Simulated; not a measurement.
# The (100) face of fcc Cu (8-atom slab): surface electronic structure, part 2 of 2

How far below the vacuum do the levels of the (100) face of fcc Cu (8-atom slab) lie, and where along the normal do they sit?

What experiments report for this system:
- Work function, clean Cu(100) surface: 4.65 eV (UPS (He I) secondary electron cut-off, normal emission; single crystal cleaned by Ar+ bombardment and annealing in UHV). “Self-assembly of the chiral donor-acceptor molecule DCzDCN on Cu(100)”, 2023, arxiv:2310.19534.
- Work function, bare Cu(100) surface: 4.73 eV (clean single crystal surface, literature value; cited literature value, quoted in passing; measurement method and temperature not given). Quoted in “Contrasting Mechanisms for Photodissociation of Methyl Halides Adsorbed on Thin Films of C6H6 and C6F6”, 2021, arxiv:2101.10381.

DFT, PBEsol, plane-wave PAW, scalar-relativistic; PAW set soft_1.

So far, work function, upper face (eV): step 2 (relaxation) 4.66.

## (3) Bands by layer (continued)

A(k,E), total over k along the path and E. Zero: Fermi level.

Values in eV⁻¹, 12 rows by 16 columns, each cell a mean:
```
 1.9  1.6  0.8  0.7  0.7  1.1  0.3  0.9  1.0  0.8  0.4  0.1  0.1  1.7  2.3  2.3
 1.9  1.0  1.0  0.6  0.8  0.9  1.2  1.2  0.6  0.6  0.9  0.1  0.7  3.0  2.6  2.2
 0.4  1.2  0.9  1.1  0.7  0.7  0.9  0.6  0.8  1.0  2.1  0.8  3.8  3.9  1.4  0.1
 0.3  1.1  1.5  1.4  1.3  1.0  1.2  1.1  1.0  0.7  1.8  7.1  4.6  0.6  0.3  0.3
12.2  7.4  4.7  4.9  5.2  6.6  7.7  7.4  6.4  6.1  7.9  5.3  4.7  5.7  7.9 12.2
10.2 14.7 17.1 17.6 15.7 17.6 18.2 17.2 15.0 12.9 10.8 11.1 10.3 13.1 13.5 10.2
 4.3  5.0  6.5  7.4 13.0 12.6 11.4 12.1 14.8 17.9 18.2 17.9 14.8  8.9  5.5  4.3
 7.5  9.2 12.5 13.2  8.7  4.3  3.7  3.8  5.1  5.8  4.2  3.3  6.6  8.8  9.0  7.5
10.6  8.6  4.2  2.4  3.6  5.1  4.9  5.3  4.6  3.3  3.8  5.9  8.2  8.0  8.8 10.6
 0.4  0.4  2.0  1.6  1.0  1.3  1.5  1.3  1.2  1.6  3.6  2.9  0.6  0.2  0.3  0.4
 0.1  0.1  0.2  1.7  1.1  1.0  0.3  0.7  1.1  1.6  0.8  0.1  0.1  0.1  0.1  0.1
 0.0  0.0  0.1  0.7  1.4  0.8  0.9  0.7  1.1  1.4  0.1  0.1  0.0  0.0  0.0  0.0
```
Columns: k along the path (Å⁻¹) from 0 to 4.20; rows upwards: E (eV) from -7.7 to 2.65.

A(k,E), top over k along the path and E. Zero: Fermi level.

Ten even steps from '_' (0.0 eV⁻¹) to '@' (6.1 eV⁻¹), each cell a mean:
```
..__________________________________________________..__....
__________________________________________________........__
..______________________________________________........__..
______________________..__..____________________......______
______________________________________________::....________
________________________________________..::--::..__________
________________________________________..--::______________
..__________________________________..__::..______________..
**++==--::--------====******++======--++----::..::::--==++**
##%%@@@@%%**++++**####****++****++****++==++********%%@@%%##
..::::::==%%@@##++******##********++==--====--==++**==::::..
......::....::++##****++==++**####%%%%%%####**++::..::::....
......::====--::::::::------::::--====++++****++==--::......
----------++**==::......................____..::========----
==++++++++--::----::::........::::::::::....::::--==++======
----::......______::::::..::::::..__......::..::--::::::----
..______..____________......__________..::--::..__________..
______________________________________..____________________
____________________________________________________________
____________________________________________________________
____________________________________________________________
____________________________________________________________
```
Columns: k along the path (Å⁻¹) from 0 to 4.20; rows upwards: E (eV) from -7.7 to 2.65.

A(k,E), middle over k along the path and E. Zero: Fermi level.

Ten even steps from '0' (0.0 eV⁻¹) to '9' (9.0 eV⁻¹), each cell a mean:
```
001000000000000000000000001000
010000000000000000000000011000
200000000000000000000000010012
000000000000000000000000100100
000000000000000000000001111000
000000000000000000001013210000
000000000000000000001341000000
000000000000000000001200000000
652111121112222121122111122356
568864334567766556655544455665
224357876677777643333332344422
111211235664446777764455422111
111133344434443446789986542211
222236763211111121221123432222
456764222211111222110000147654
443211001111111211111013543344
211100000011111000013542000112
000000000000000000011000000000
000000000000000000010000000000
000000000000000000100000000000
000000000000000000000000000000
000000000000000000000000000000
```
Columns: k along the path (Å⁻¹) from 0 to 4.20; rows upwards: E (eV) from -7.7 to 2.65.

Peaks of A(k,E) at the labelled points: for each region the eleven nearest the zero at most, each over 6 % of that point's highest, and the highest may be left out; weight and spread sum the levels within three half widths or 0.3 eV, so near peaks share levels. Peaks of the spectral function, the first 40 of 99 rows:

```csv
point,weight on,E (eV),A (1/eV),weight near the peak,rms spread of levels (eV)
M,total,-3.94,15.19,6,0.151
M,total,-3.7,13.97,4,0.115
M,total,-3.14,12.97,2,0
M,total,-2.56,13.35,2,0
M,total,-2.12,15.06,6,0.097
M,total,-1.92,21.94,8,0.151
M,total,-1.68,20.21,16,0.169
M,total,-1.54,48.58,12,0.07
M,total,-1.1,13.79,2,0
M,total,1.6,12.82,2,0
M,total,2.52,12.72,2,0
M,top,-3.94,5.855,1.902,0.138
M,top,-3.7,3.521,1.318,0.111
M,top,-3.14,2.745,0.419,0
M,top,-2.56,3.721,0.563,0
M,top,-2.1,2.117,1.488,0.074
M,top,-1.94,6.803,2.015,0.129
M,top,-1.68,5.484,3.964,0.167
M,top,-1.56,13.23,2.694,0.057
M,top,-1.1,6.554,1,0
M,top,1.6,2.095,0.325,0
M,top,2.52,3.885,0.612,0
M,middle,-4.42,11.67,2.848,0.048
M,middle,-4.06,5.537,0.955,0.052
M,middle,-3.7,5.39,0.97,0.088
M,middle,-3.14,4.814,0.744,0
M,middle,-2.56,4.934,0.74,0
M,middle,-2.12,7.578,2.019,0.105
M,middle,-1.9,5.743,2.778,0.172
M,middle,-1.68,6.825,5.447,0.159
M,middle,-1.48,19.42,4.525,0.078
M,middle,1.6,6.529,1.022,0
M,middle,2.52,2.814,0.44,0
Γ,total,-3.2,9.864,8,0.166
Γ,total,-2.98,26.63,9,0.154
Γ,total,-2.72,15.57,10,0.23
Γ,total,-2.44,22.62,10,0.19
Γ,total,-2.24,21.73,12,0.162
Γ,total,-2.08,29.73,10,0.127
Γ,total,-1.76,23.09,8,0.144
```

The DOS has structure finer than the step of the table below, so its rows give means over 1 eV, whole bins alone (the curve runs from -11.3 to 4.22 eV). Peaks (eV: height): total -1.7: 36.5; Cu 3d -1.7: 35.7; Cu 4s -6.3: 1.38, -5.6: 1.74, -5.0: 1.78, -0.3: 1.56; Cu 4p* 1.5: 1.29, 2.2: 1.50, 2.6: 1.58, 3.4: 1.52.

* holds the states left over by the projection beside any projected weight of its own. The DOS by E, zero at the Fermi level; means over each step; values in states/eV/cell:

```csv
E (eV),total,Cu 3d,Cu 4s,Cu 4p*
-10,0.00829,0,0.00827,2.2e-5
-9,0.368,0.00186,0.364,0.00256
-8,0.760,0.0212,0.728,0.0104
-7,1.13,0.106,0.998,0.0221
-6,1.90,0.532,1.32,0.0455
-5,6.47,4.81,1.56,0.100
-4,15.8,15.0,0.592,0.244
-3,23.9,22.9,0.559,0.366
-2,29.8,29.1,0.545,0.173
-1,6.41,5.31,0.919,0.184
0,2.57,0.863,1.21,0.494
1,2.36,0.432,1.06,0.872
2,2.06,0.212,0.719,1.13
3,1.83,0.123,0.561,1.14
```

Sums over each group's atoms; a table of it gives point samples, which can step over narrow peaks. DOS of the group against E, zero at the Fermi level; 7 of 10 lines; values in states/eV:

```csv
E (eV),other layers: Cu 3d,middle: Cu 3d,layer 1: Cu 3d,layer 2: Cu 3d,layer 3: Cu 3d,other layers: Cu 4s,middle: Cu 4s
-10.0,0,0,0,0,0,1.3e-5,1.9e-5
-9.5,3.7e-5,0,1.5e-5,1.5e-5,6.6e-6,0.0327,0.0468
-9.0,6.2e-4,3.0e-4,2.0e-4,2.6e-4,1.7e-4,0.138,0.121
-8.5,0.00240,0.00220,8.8e-4,7.7e-4,7.5e-4,0.224,0.133
-8.0,0.00691,0.00661,0.00207,0.00274,0.00211,0.281,0.191
-7.5,0.0150,0.0128,0.00377,0.00508,0.00613,0.294,0.261
-7.0,0.0355,0.0254,0.00877,0.0110,0.0157,0.386,0.245
-6.5,0.0808,0.0614,0.0164,0.0273,0.0371,0.433,0.349
-6.0,0.132,0.102,0.0241,0.0451,0.0626,0.392,0.288
-5.5,0.453,0.360,0.0702,0.159,0.224,0.598,0.420
-5.0,1.67,1.47,0.211,0.710,0.752,0.653,0.455
-4.5,4.06,2.71,0.589,1.90,1.57,0.477,0.287
-4.0,5.22,4.06,0.981,2.45,1.79,0.157,0.0705
-3.5,6.42,5.14,1.62,2.33,2.47,0.157,0.119
-3.0,9.34,6.76,2.16,3.41,3.77,0.234,0.191
-2.5,9.30,5.90,4.21,2.40,2.69,0.175,0.0974
-2.0,11.0,6.24,4.82,2.92,3.26,0.204,0.0779
-1.5,9.86,5.08,4.38,2.87,2.60,0.271,0.143
-1.0,0.879,0.517,0.369,0.266,0.244,0.397,0.228
-0.5,0.386,0.304,0.117,0.130,0.139,0.421,0.268
0.0,0.285,0.184,0.0813,0.106,0.0983,0.408,0.208
0.5,0.200,0.148,0.0608,0.0680,0.0709,0.433,0.241
1.0,0.172,0.119,0.0503,0.0618,0.0603,0.468,0.243
1.5,0.133,0.0908,0.0377,0.0488,0.0461,0.427,0.228
2.0,0.0613,0.0392,0.0179,0.0208,0.0226,0.216,0.123
2.5,0.0664,0.0505,0.0167,0.0248,0.0249,0.259,0.187
3.0,0.0339,0.0268,0.0103,0.0103,0.0132,0.167,0.120
3.5,0.0626,0.0281,0.0258,0.0200,0.0169,0.438,0.154
4.0,0.0469,0.0194,0.0211,0.0139,0.0118,0.446,0.121
```

This run's widths, added to any smearing of the DOS itself: Gaussian 0.1 eV, Lorentzian 0.05 eV plus 0.05 an eV of depth. The intensity by binding energy, zero at the Fermi level; values in % of the maximum within 13 eV:

```csv
binding energy (eV),21.2 eV,60 eV,1486.7 eV,2150 eV,5414.7 eV
-1.0,0.573,0.553,0.592,0.606,0.720
-0.5,0.823,0.796,0.856,0.882,1.10
0.0,2.66,2.48,3.24,3.79,8.39
0.5,5.39,5.03,6.50,7.52,16.1
1.0,12.4,12.5,13.3,14.2,21.9
1.5,78.8,80.6,78.5,78.6,80.2
2.0,88.0,88.5,87.9,87.8,87.5
2.5,76.7,76.4,76.8,76.8,76.8
3.0,72.8,65.8,74.8,75.2,76.8
3.5,54.4,48.8,56.1,56.4,57.8
4.0,43.6,38.7,45.2,45.6,48.1
4.5,31.5,27.4,33.6,34.6,42.9
5.0,15.5,13.1,17.5,19.0,31.0
5.5,6.10,5.18,7.79,9.19,21.1
6.0,2.79,2.40,4.06,5.17,14.7
6.5,1.67,1.45,2.86,3.93,13.2
7.0,1.04,0.912,2.03,2.94,10.7
7.5,0.711,0.621,1.56,2.34,9.05
8.0,0.511,0.447,1.21,1.86,7.46
8.5,0.379,0.332,0.919,1.42,5.73
9.0,0.291,0.256,0.670,1.02,4.04
9.5,0.223,0.199,0.394,0.550,1.90
10.0,0.180,0.163,0.244,0.302,0.794
10.5,0.152,0.138,0.189,0.221,0.497
11.0,0.131,0.120,0.157,0.179,0.365
```

Maxima picked by a test of local sharpness, so broad peaks and shoulders can be missing; peaks within 0.45 eV of a curve's cut are left out. Valence peaks, by row:

```csv
photon energy (eV),binding energy (eV),height (% of the maximum within 13 eV),main shell,its share (%)
21.2,2.95,73.41,Cu 3d,99.8
21.2,1.7,100,Cu 3d,99.9
21.2,0.35,5.755,Cu 3d,95.44
60,1.7,100,Cu 3d,99.94
1487,2.95,75.28,Cu 3d,98.96
1487,1.7,100,Cu 3d,99.24
1487,0.35,7.264,Cu 3d,76.45
2150,4.15,45.95,Cu 3d,96.29
2150,2.95,75.62,Cu 3d,98.13
2150,1.7,100,Cu 3d,98.61
2150,0.3,8.669,Cu 3d,63.22
5415,4.2,50.65,Cu 3d,82.13
5415,3,77.15,Cu 3d,91.06
5415,1.7,100,Cu 3d,93.25
5415,0.3,20.57,Cu 4s,72.58
```

The planar mean, electrostatic potential oscillates, so the rows of the table below give means over windows of 1.78 Å about each position, cut where the curve ends. Its maxima inside the range that stand out by 2 % of the span (Å: eV): 8.1: -3.59, 9.8: -2.61, 11.5: -2.69, 13.3: -1.82, 15.1: -2.69, 16.9: -2.61, 18.5: -3.59. Its minima: 7.3: -16.6, 8.9: -16.9, 10.7: -16.8, 12.4: -16.8, 14.2: -16.8, 16.0: -16.8, 17.8: -16.9, 19.4: -16.6.

From the Fermi level. The planar mean, electrostatic potential by z; means over each step:

z (Å), planar mean, electrostatic potential (eV) and a bar from the least value:
```
     0.89        4.6 ##############################
     2.67        4.6 ##############################
     4.45        4.6 ##############################
     6.23       -1.5 ##################
     8.01      -10.7 
     9.79      -10.2 #
    11.57      -10.3 #
    13.35       -9.5 ##
    15.13      -10.3 #
    16.91      -10.2 #
    18.69      -10.7 
    20.47       -1.0 ###################
    22.25        4.6 ##############################
    24.03        4.6 ##############################
    25.81        4.6 ##############################
```

Shapes are the site's partial DOS without matrix elements, which overweights lines from ligand s bands. Intensity, Cu L-alpha against emission energy less the core level's binding energy, zero at the Fermi level; read off at these points:

emission energy less the core level's binding energy (eV), intensity, Cu L-alpha (% of the unpolarised maximum) and a bar:
```
    -11.0        0.6 
    -10.5        0.7 
    -10.0        0.8 
     -9.5        1.0 
     -9.0        1.2 
     -8.5        1.4 
     -8.0        1.8 
     -7.5        2.4 #
     -7.0        3.3 #
     -6.5        4.9 #
     -6.0        7.7 ##
     -5.5       13.6 ####
     -5.0       25.3 #######
     -4.5       42.8 #############
     -4.0       58.2 #################
     -3.5       72.5 ######################
     -3.0       87.6 ##########################
     -2.5       94.4 ############################
     -2.0       99.9 ##############################
     -1.5       78.8 ########################
     -1.0       32.4 ##########
     -0.5       15.4 ####
      0.0        8.6 ##
      0.5        4.8 #
      1.0        3.3 #
```

Sums over each group's atoms; left-over states aren't shared out by site. Site centres, by row:

```csv
group,element,shell,occupied states,centre of occupied part (eV),centre up to the window's top (eV)
layer 1,Cu,4s,1.045,-3.725,-1.502
layer 1,Cu,3d,9.822,-2.443,-2.389
layer 2,Cu,4s,1.017,-5.029,-2.803
layer 2,Cu,3d,9.788,-2.97,-2.902
layer 3,Cu,4s,1.028,-4.917,-3.009
layer 3,Cu,3d,9.785,-2.928,-2.862
middle,Cu,4s,2.063,-4.831,-3.053
middle,Cu,3d,19.57,-2.889,-2.825
other layers,Cu,4s,3.089,-4.551,-2.397
other layers,Cu,3d,29.4,-2.78,-2.717
```

Window up to 4.2 eV. Shell moments, by row:

```csv
element,shell,occupied states an atom,centre of occupied part (eV),rms width of occupied part (eV),centre up to the window's top (eV),rms width up to the window's top (eV)
Cu,4s,1.03,-4.621,2.551,-2.551,3.804
Cu,4p*,0.1751,-2.627,1.786,1.193,2.539
Cu,3d,9.795,-2.807,1.076,-2.744,1.192
```

Recipe: projected DOS times atomic cross section and asymmetry factor (linear light, 54.7° from the polarisation), occupied states only, Fermi edge at 20 K, a Lorentzian width of 0.05 eV growing by 0.05 eV per eV of binding energy, and a resolution of 0.1 eV. Each atom is damped by exp[−depth/(λ cos θ)], θ = 45° from the normal, λ from the universal curve. Curves are cut 10 eV under the photon energy, above any shell that the free atom's threshold puts out of reach, or at the lower edge of the window: 11.2 eV at 21.2 eV, 11.3 eV at 60 eV, 11.3 eV at 1486.7 eV, 11.3 eV at 2150 eV and 11.3 eV at 5414.7 eV. A star in tables and legends marks shells that hold the states left over by the projection (1.5 % of the filled ones), a stand-in for orbitals that the files don't project on. Matrix elements of the solid and inelastic losses aren't modelled, nor non-dipole terms, which matter above 3 keV.

Share of each shell in the spectrum's area (%), by photon energy:

```csv
shell,21.2 eV,60 eV,1486.7 eV,2150 eV,5414.7 eV
Cu 4s,0.4,0.3,3.6,6.5,26.5
Cu 3d,99.5,99.7,96.3,93.3,73.1
```

Cross sections used, in Mb an electron:

```csv
shell,21.2 eV,60 eV,1486.7 eV,2150 eV,5414.7 eV
Cu 4s,0.027,0.028,2.8e-4,1.4e-4,1.9e-5
Cu 3d,0.80,1.0,8.0e-4,2.1e-4,5.5e-6
```

Regions along c: top from 16.8 to 23.4 Å, middle from 10.8 to 15.9 Å.

States with weight above 0.08 nearest the zero at M of the zone, within the window kept, -8.0 to 2.7 eV (levels that the program groups as degenerate share a row):

```csv
E (eV),"weight, total","weight, top","weight, middle"
-1.94,2.00,0.73,0.35
-1.89,2.00,0.54,0.57
-1.69,2.00,0.53,0.76
-1.57,2.00,0.73,0.31
-1.55,2.00,1.00,0.00
-1.53,2.00,0.44,0.84
-1.50,2.00,0.00,0.61
-1.47,2.00,0.00,2.00
-1.10,2.00,1.00,0.00
1.60,2.00,0.33,1.02
```

States with weight above 0.08 nearest the zero at Γ of the zone, within the window kept, -8.0 to 2.7 eV (levels that the program groups as degenerate share a row):

```csv
E (eV),"weight, total","weight, top","weight, middle"
-1.78,1.00,0.09,0.41
-1.74,2.00,0.46,0.97
-1.66,1.00,0.04,0.72
-1.50,2.00,0.84,0.17
-1.45,1.00,0.49,0.01
-1.45,1.00,0.48,0.01
-1.43,2.00,0.55,0.66
-0.61,1.00,0.29,0.36
0.81,1.00,0.39,0.10
1.62,1.00,0.29,0.32
```

States with weight above 0.08 nearest the zero at X of the zone, within the window kept, -8.0 to 2.7 eV (levels that the program groups as degenerate share a row):

```csv
E (eV),"weight, total","weight, top","weight, middle"
-2.34,2.00,0.64,0.55
-2.03,2.00,0.24,0.97
-1.78,2.00,0.39,1.03
-1.74,2.00,0.45,0.72
-1.59,2.00,0.68,0.41
-1.50,2.00,0.79,0.27
-0.79,2.00,0.35,0.87
-0.44,2.00,0.27,1.31
-0.32,2.00,0.48,0.47
-0.11,2.00,1.00,0.00
```

The largest force component on a free atom is 0.005 eV/Å, so the atoms are at rest for these settings too. At the Fermi level the DOS is 2.25 states/eV a cell.

## (4) Outcome

- work function: 4.65 eV
- Cu 3d centre of the filled part above −10 eV, from the plotted curve, middle: -2.89 eV
- Cu 3d centre of the filled part above −10 eV, from the plotted curve, layer 1: -2.44 eV
- Cu 3d centre of the filled part above −10 eV, from the plotted curve, layer 3: -2.93 eV

**Reading.** The Fermi level of the (100) face of fcc Cu (8-atom slab) lies 4.65 eV below the vacuum. Only the strongest levels a point were stored, too few to count surface states. At 21.2 eV the valence spectrum has its highest listed peaks within 10.8 eV at 1.7 eV (Cu 3d) and 3.0 eV (Cu 3d). At 1486.7 eV the valence spectrum has its highest listed peaks within 10.9 eV at 1.7 eV (Cu 3d) and 3.0 eV (Cu 3d). The shell named is the one with most of the intensity, cross sections included, not always the one with most states there. In the main run, from 1486.7 eV towards hard X-rays the Cu 4s share grows by 23 points, as its cross section falls more slowly with photon energy than those of the shells it gains on. Against experiment, the work function is 4.65 eV here and 4.65 eV measured (“Self-assembly of the chiral donor-acceptor molecule DCzDCN on Cu(100)”, 2023, arxiv:2310.19534), alike to 0.05 eV. Papers on this face give 4.65 to 4.73 eV, so a single measurement carries that much doubt. Small or evenly spaced maxima in the DOS and spectra can be ripples of the k-mesh or the slab's few quantum-well levels. The slab's own atoms span 12.2 Å, so bulk bands appear as a few quantum-well levels, and states of the two faces can mix.

Wall times of the underlying runs (PBEsol, Cu, 8 atoms, cutoff 420 eV), all on 4 threads of AMD EPYC 7B13 (Zen 3), shared host:

| run | k-mesh | wall time |
| --- | --- | --- |
| relaxation of atoms | 12×12×1 | 27 s |
| SCF, states at listed k-points and DOS | 14×14×1 | 18 s |

[Logs are printed without paths, hosts, clocks, repeated set-up lines and the standing remarks that a program may print on its own settings, such as how far it seeks lower states.]

[Hosts, paths, dates, database ids (printed as entryN), source tags and the programs' standing remarks are cut or masked in the printed files.]

[Maps of the electrostatic potential energy from the program leave out the sawtooth potential of an applied field or a dipole correction, so their vacuum need not be flat; work functions include it.]
